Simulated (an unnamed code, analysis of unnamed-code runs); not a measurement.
# Mg_In under the (001) surface of InS: energy against depth, part 3 of 3

Question: does neutral Mg_In prefer the (001) surface of InS or the inside, and by how much? The same defect is put at one site in each of several layers from the top towards the middle of one slab. Model: a cell of 48 host atoms with 1 In taken out and 1 Mg put in.

unnamed code; plane-wave PAW DFT, PBEsol; a slab with vacuum, neutral defects.

So far. Step 2 (The clean slab): On a dense mesh the slab's energy differs by 14 meV an atom, so the sampling is kept; the layers are compared at one sampling, where most of this error should cancel, which was not tested. Step 3 (Does the supercell reconstruct?): Atoms end at most 1.52 Å from the small cell's positions: the larger cell lets the slab distort, and the defects are built on the new structure.

### 5. Energies and states

Level of this step: plane-wave PAW DFT, PBEsol, periodic cell with vacuum; single point of a neutral defect in a slab on the structure relaxed with PBEsol (unnamed code).

Single points on the relaxed structures give the energies, all at one sampling, and show where the defect's states lie.

File layer2_M1.point.pbesol/input.yaml:

```yaml
crystal:
  lattice:
    - [11.864796, 0.0, 0.0]
    - [0.0, 9.413942, 0.0]
    - [0.0, 0.0, 21.0]
  atoms:
    - { symbol: In, position: [0.13703352, 0.30323758, 0.55524225] }
    - { symbol: In, position: [0.16872258, 0.20424401, 0.42559709] }
[... 4 atom lines left out ...]
    - { symbol: S, position: [0.29893634, 0.4452925, 0.59848722] }
[... 7 atom lines left out ...]
    - { symbol: S, position: [0.3484938, 1.03394093, 0.56770126] }
    - { symbol: S, position: [0.35960546, 0.49027868, 0.44639222] }
    - { symbol: Mg, position: [0.45029586, 0.27053438, 0.61429636] }
    - { symbol: In, position: [0.50929202, 0.22345781, 0.4226254] }
[... 4 atom lines left out ...]
    - { symbol: S, position: [0.61552519, 0.39674377, 0.57757527] }
[... 24 atom lines left out ...]
    - { symbol: S, position: [1.03094449, 0.53862905, 0.4476228] }
basis:
  ecutwfc: 420
  xc_grid: 2
hamiltonian:
  xc: pbesol
kpoints:
  mp_grid: { grid: [1, 1, 1] }
magnetization:
  spin_polarized: true
  initial_magnetization: 1
  spin_locking: { lock_magnetization: hard }
scf:
  occupations: { method: fermi_dirac, width: 0.01 }
  max_iter: 100
output:
  forces: true
  eigenvalues: true
  eigenstates: { localisation: true }
  populations: true
  write_density: true
  write_potential: true
  volumetric_format: npy
checkpoint:
  write: "../layer2_M1.point.pbesol.run"
  compress: false
  write_wavefunctions: false
  write_every: 100000
```

Launch:

```
$ dft run input.yaml --threads 4 --pin off --max-ram 18841MiB --backend cpu --events-out ev --progress --plain --runs-dir out
```

Numbers of over 12 decimals in the logs are rounded to 6 here.

The program printed:

```text
[...]
Crystal: 48 atoms, lattice volume = 2345.585 Å³
Basis set: ecut = 420 eV, 45839 PW (Γ), exchange–correlation on 160×128×288 points (8 copies of the dense FFT grid, shifted against one another)
Bands: 275, of which v1, the nominal top of the filled ones, is band 227 counted from 1 (226 counted from 0)
Symmetry: 1 space group operations
[...]
k-points: 1
[...]
Starting moments: Σ|m| = 1 μB on 48 of 48 sites
[...]
SCF iter   1: F=—  HF=-150263.393532 eV  |F-HF|=—  |Δ(HF+E_count)|=         —  Δρ=1.33e-2 (↑1.33e-2 ↓1.33e-2)  dr2=3.57e1  dr2_m=3.09e-2  M=1.000 μB ∫|m|=1.027 μB  β_m=0.30  ethr=3.10e-3  ⟨swp⟩=6.0  Hψ=2038  notcnv=0  defer=52
[...]
SCF iter  13: F=-150252.418112 eV  HF=-150252.418112 eV  |F-HF|=3.49e-10  |Δ(HF+E_count)|=   2.36e-8  Δρ=2.05e-7 (↑2.05e-7 ↓2.01e-7)  dr2=5.96e-9  dr2_m=8.33e-11  M=1.000 μB ∫|m|=1.140 μB  ethr=1.30e-11  ⟨swp⟩=9.0  Hψ=3243  notcnv=0
SCF 1 converged in 13 iterations: F = -150252.418112 eV  dr2 = 5.96e-9
[...]
WARN: The output density's exchange-correlation potential varies sharply where the density is thin. Do not read a vacuum level from v_tot or v_xc, or from such a field of the output density. [...]
SCF converged after 13 iterations
[...]
Magnetization: 1.0000 μB (227.0000 up, 226.0000 down)
Absolute magnetization: 1.1296 μB (∫|ρ↑−ρ↓|, with the PAW one-centre terms)
[...]
Per-site moments (μB) at R_I (Å): [(-0.000104318, 1.035623), (0.00498531, 1.042630), (0.000422343, 1.025785), [... 45 left out ...]
Free energy (F): -150252.418112 eV
[...]
Internal energy: -150252.418112 eV  (E = F + TS)
E sigma→0 (E₀):  -150252.418112 eV
Entropy (-TS):   -0.000000 eV (-0.000 meV/atom)
Fermi energy:    1.532269 (↑ 1.718095, ↓ 1.453592) eV
[...]
--- Forces (eV/Å), atoms counted from 1 ---
  atom   1  In    -0.00168731     0.02720835    -0.00345925
  atom   2  In    -0.00365347    -0.00791306    -0.00720686
  [... 4 atoms left out ...]
  atom   7  S      0.00223298    -0.00286813    -0.00403932
  [... 7 atoms left out ...]
  atom  15  S      0.00200244     0.00294322    -0.01151239
  atom  16  S      0.00099397    -0.00356202    -0.00970467
  atom  17  Mg     0.00233386     0.00346116     0.00432457
  atom  18  In     0.00623697     0.00224152     0.00878330
  [... 2 atoms left out ...]
  atom  21  S      0.00072282    -0.00249954    -0.01736051
  [... 1 atom left out ...]
  atom  23  S      0.00958137    -0.00828103    -0.00494823
  [... 3 atoms left out ...]
  atom  27  In     0.00671676    -0.00150694    -0.00522787
  [... 3 atoms left out ...]
  atom  31  S     -0.00107956    -0.01000081    -0.00122554
  [... 1 atom left out ...]
  atom  33  In     0.01182722     0.00709228     0.01688150
  [... 15 atoms left out ...]
  max |Σ_I F_I| component: 4.98e-6 eV/Å
--- Band table (eV) ---
[...]
--- Löwdin populations: 48 sites ---
  site symbol       q [e]    m [muB]
     0     In     12.6902     0.0060
     1     In     12.6942     0.0094
  [... 4 atoms left out ...]
     6      S      6.5767    -0.0013
  [... 7 atoms left out ...]
    14      S      6.3942     0.0059
    15      S      6.2461     0.0107
    16     Mg      8.5645     0.0012
    17     In     12.7295     0.3373
  [... 2 atoms left out ...]
    20      S      6.5041     0.0036
  [... 1 atom left out ...]
    22      S      6.5600     0.0103
  [... 3 atoms left out ...]
    26     In     12.6900     0.0024
  [... 3 atoms left out ...]
    30      S      6.2720     0.0086
  [... 1 atom left out ...]
    32     In     12.6868     0.0020
  [... 15 atoms left out ...]
  spilling = 0.003471 (of n_electrons = 453.000000)
```

It took 63 s on 4 threads of Arm Neoverse V1, shared host; peak memory 3.6 GiB.

In the SCF lines HF is the Harris–Foulkes energy and dr2 the Hartree energy of the density residual, in eV; the loop may stop once dr2 is under the threshold and the program's other checks hold. Hψ counts applications of the Hamiltonian.

States next to the filling edge at the first k-point, on the run's own zero (eigenstates.tsv). The participation number counts the atoms that a state is spread over, of 48; bands count from 0.

| spin | band | energy (eV) | occupation | participation | largest share on | share |
| --- | --- | --- | --- | --- | --- | --- |
| down | 220 | 0.433 | 1.00 | 18.4 | In28 | 0.11 |
| down | 221 | 0.448 | 1.00 | 20.6 | S23 | 0.13 |
| down | 222 | 0.641 | 1.00 | 16.3 | S40 | 0.14 |
| down | 223 | 0.763 | 1.00 | 16.1 | In44 | 0.14 |
| down | 224 | 0.956 | 1.00 | 9.6 | In28 | 0.20 |
| down | 225 | 1.281 | 1.00 | 13.0 | In43 | 0.17 |
| down | 226 | 1.626 | 0.00 | 15.1 | In18 | 0.20 |
| down | 227 | 2.054 | 0.00 | 31.6 | In18 | 0.08 |
| down | 228 | 2.354 | 0.00 | 30.8 | In20 | 0.07 |
| down | 229 | 2.405 | 0.00 | 34.2 | In19 | 0.07 |
| down | 230 | 2.458 | 0.00 | 33.0 | In4 | 0.07 |
| up | 221 | 0.428 | 1.00 | 19.7 | S23 | 0.12 |
| up | 222 | 0.624 | 1.00 | 14.8 | S40 | 0.15 |
| up | 223 | 0.738 | 1.00 | 17.5 | In44 | 0.11 |
| up | 224 | 0.935 | 1.00 | 9.5 | In28 | 0.20 |
| up | 225 | 1.255 | 1.00 | 16.1 | In43 | 0.15 |
| up | 226 | 1.439 | 1.00 | 15.5 | In18 | 0.20 |
| up | 227 | 1.997 | 0.00 | 35.0 | In4 | 0.06 |
| up | 228 | 2.325 | 0.00 | 29.6 | In20 | 0.07 |
| up | 229 | 2.394 | 0.00 | 33.5 | In4 | 0.07 |
| up | 230 | 2.446 | 0.00 | 36.7 | In4 | 0.04 |
| up | 231 | 2.464 | 0.00 | 21.1 | In20 | 0.14 |

Under PBEsol, periodic cell with vacuum at the zone centre alone, the highest filled state is spin up, spread over 15 of 48 atoms, and the lowest empty one, 0.19 eV above it, is spin down, spread over 15 of 48 atoms.

Löwdin populations of the atoms near the centre, and their excess over far atoms of the same element, which can also hold differences between inequivalent host sites (the log counts sites from 0):

| atom | distance from the centre (Å) | electrons | excess |
| --- | --- | --- | --- |
| Mg17 | 1.14 | 8.564 | - |
| S23 | 1.74 | 6.560 | 0.283 |
| S7 | 2.63 | 6.577 | 0.299 |
| S15 | 3.09 | 6.394 | 0.117 |
| In18 | 3.17 | 12.729 | 0.072 |
| S16 | 3.40 | 6.246 | -0.031 |
| S31 | 3.51 | 6.272 | -0.005 |
| S21 | 3.55 | 6.504 | 0.227 |

The largest moments in the atoms' spheres: In18 0.12, S24 0.08, S8 0.06, S22 0.05, S14 0.03, S46 0.02 μB.

Spin density in the ca plane at fractional y = 0.313, through the centre, with atoms of In and S and Mg within 0.45 Å of it.

Ten even steps from '0' (0.000 e/Å³) to '9' (0.060 e/Å³), each cell a mean:
```
00000000000000000000000000000000000000000000
00000000000000000000000000000000000000000000
00000000000000000000000000000000000000000000
00000000000000000000000000000000000000000000
00000000000000000000000000000000000000000000
00000000000000000000000000000000000000000000
00000000000000000000000000000000000000000000
00000000000000000000000000000000000000000000
00000000000001111000000000000000000000000000
00000000000013453200000000000000000000000000
00002310210036897410000000000000000000000000
00013520320036898520000000000000000000000000
00001200210025786410000000000000000000000000
00000000000012343110000000000000000000000000
00000000000000000000000000000000000000000000
00000000000000000000000000000000000000000000
00000000000000000000000000000000000000000000
00000000000000000000000000000000000000000000
00000000000000000000000000000000000000000000
00000000000000000000000000000000000000000000
00000000000000000000000000000000000000000000
00000000000000000000000000000000000000000000
00000000000000000000000000000000000000000000
00000000000000000000000000000000000000000000
```
Columns run along c (16.0 Å, from fractional 0.19 to 0.95 of the cell), rows up along a (11.9 Å). Atoms in or near the plane, at fractional coordinates: In at (0.56, 0.14), S at (0.31, 0.18), Mg at (0.61, 0.45), S at (0.30, 0.52), In at (0.56, 0.80), S at (0.32, 0.84).

Valence density in the ca plane at fractional y = 0.313, through the centre, with atoms of In and S and Mg within 0.45 Å of it. It is the smooth field of the valence electrons, not physical close to the nuclei.

Values in units of 1e0 e/Å³, 13 rows by 16 columns, each cell a mean:
```
0.0 0.0 0.2 0.2 0.1 0.0 0.0 0.1 0.2 0.1 0.1 0.1 0.0 0.0 0.0 0.0
0.0 0.1 0.8 0.8 0.2 0.1 0.1 0.5 0.8 0.1 0.2 0.2 0.0 0.0 0.0 0.0
0.0 0.1 0.8 0.7 0.2 0.1 0.1 2.4 3.3 0.2 0.2 0.1 0.0 0.0 0.0 0.0
0.0 0.0 0.2 0.1 0.1 0.1 0.1 0.4 0.6 0.1 0.1 0.0 0.0 0.0 0.0 0.0
0.0 0.0 0.1 0.1 0.0 0.1 0.0 0.2 0.6 0.2 0.0 0.0 0.0 0.0 0.0 0.0
0.0 0.2 0.8 0.5 0.2 0.3 0.1 0.2 0.5 0.2 0.0 0.0 0.0 0.0 0.0 0.0
0.0 0.3 0.8 0.7 0.4 0.6 0.1 0.1 0.5 1.5 0.1 0.0 0.0 0.0 0.0 0.0
0.0 0.1 0.3 0.2 0.1 0.1 0.0 0.0 0.5 1.8 0.0 0.0 0.0 0.0 0.0 0.0
0.0 0.0 0.1 0.0 0.0 0.1 0.0 0.0 0.2 0.2 0.0 0.0 0.0 0.0 0.0 0.0
0.0 0.1 0.4 0.3 0.1 0.1 0.1 0.1 0.2 0.1 0.1 0.0 0.0 0.0 0.0 0.0
0.0 0.2 0.9 0.9 0.3 0.3 0.2 2.5 2.1 0.1 0.3 0.2 0.0 0.0 0.0 0.0
0.0 0.1 0.5 0.4 0.1 0.2 0.2 3.7 3.1 0.1 0.2 0.2 0.0 0.0 0.0 0.0
0.0 0.0 0.1 0.1 0.0 0.0 0.0 0.2 0.3 0.1 0.1 0.1 0.0 0.0 0.0 0.0
```
Columns run along c (16.0 Å, from fractional 0.19 to 0.95 of the cell), rows up along a (11.9 Å). Atoms in or near the plane, at fractional coordinates: In at (0.56, 0.14), S at (0.31, 0.18), Mg at (0.61, 0.45), S at (0.30, 0.52), In at (0.56, 0.80), S at (0.32, 0.84).

Electrostatic potential energy in the ca plane at fractional y = 0.313, through the centre, with atoms of In and S and Mg within 0.45 Å of it. With pseudopotentials it is smooth inside the atoms' cores, unlike the true potential.

Values in eV, 13 rows by 16 columns, each cell a mean:
```
  6   6   2   2   4   4   5   4   3   5   4   2   5   6   6   6
  6   4 -22 -19   2   1   3  -8 -11   3   3   2   4   6   6   6
  6   5 -18 -15   2   1   2 -25 -29   1   3   4   6   6   6   6
  6   5   3   3   4   4   4  -5  -8   4   6   6   6   6   6   6
  6   5   3   4   4   4   6   2  -7   4   6   6   6   6   6   6
  6   2 -21  -5  -1  -4   4   4  -4   2   5   6   6   6   6   6
  6  -1 -30 -11  -6 -12   3   4  -8 -17   2   6   6   6   6   6
  6   5   0   3   2   1   5   4  -9 -19   2   6   6   6   6   6
  6   6   5   4   5   5   6   5   3   2   5   6   6   6   6   6
  6   6  -4  -2   3   2   5   2   2   5   5   5   6   6   6   6
  6   4 -27 -21  -1  -5   1 -23 -21   3   2   3   6   6   6   6
  6   5  -7  -5   1   0   1 -27 -25   2   3   4   6   6   6   6
  6   6   4   3   4   4   4  -1  -1   5   5   5   6   6   6   6
```
Columns run along c (16.0 Å, from fractional 0.19 to 0.95 of the cell; values clipped at the 3rd and 97th percentile), rows up along a (11.9 Å). Atoms in or near the plane, at fractional coordinates: In at (0.56, 0.14), S at (0.31, 0.18), Mg at (0.61, 0.45), S at (0.30, 0.52), In at (0.56, 0.80), S at (0.32, 0.84).

Against the clean slab and In (body-centred tetragonal) and Mg (hcp):

| layer | depth (Å) | total moment (μB) | formation energy (eV) | against the deepest layer (eV) |
| --- | --- | --- | --- | --- |
| 1 | 0.24 | 1 | -1.26 | 0.16 |
| 2 | 3.19 | 1 | -1.42 | 0.00 |

### 6. Outcome

```yaml
highest_less_deepest_of_the_layers_obtained_pbesol: 0.16 eV
layer_of_the_lowest_energy_pbesol_structures_unlike: 2
```

**Reading.** Under PBEsol Mg_In is 0.16 eV higher in layer 1 than in layer 2, 3.2 Å down. But host atoms moved by over 1.2 Å in layer 2 at 1 μB (2.0 Å): the surface or the defect's shell rebuilt itself there, so the layers are not compared like for like and these differences are no segregation energies. The clean slab's gap at this sampling is 0.76 eV. Limits: neutral states alone; one site a layer, which need not be the same crystallographic site in every layer, at most four layers; one defect on one side of the slab, 9.4 Å from its images and with no dipole correction; the deepest layer of so thin a slab is not yet bulk, and the thickness was not varied; the in-plane lattice is the database's, not relaxed here; no adsorbates, no temperature.

[Logs are printed without paths, hosts, clocks, repeated set-up lines and the standing remarks that a program may print on its own settings, such as how far it seeks lower states.]

[Hosts, paths, dates, database ids (printed as entryN), source tags and the programs' standing remarks are cut or masked in the printed files.]

[Maps of the electrostatic potential energy from the unnamed code leave out the sawtooth potential of an applied field or a dipole correction, so their vacuum need not be flat.]
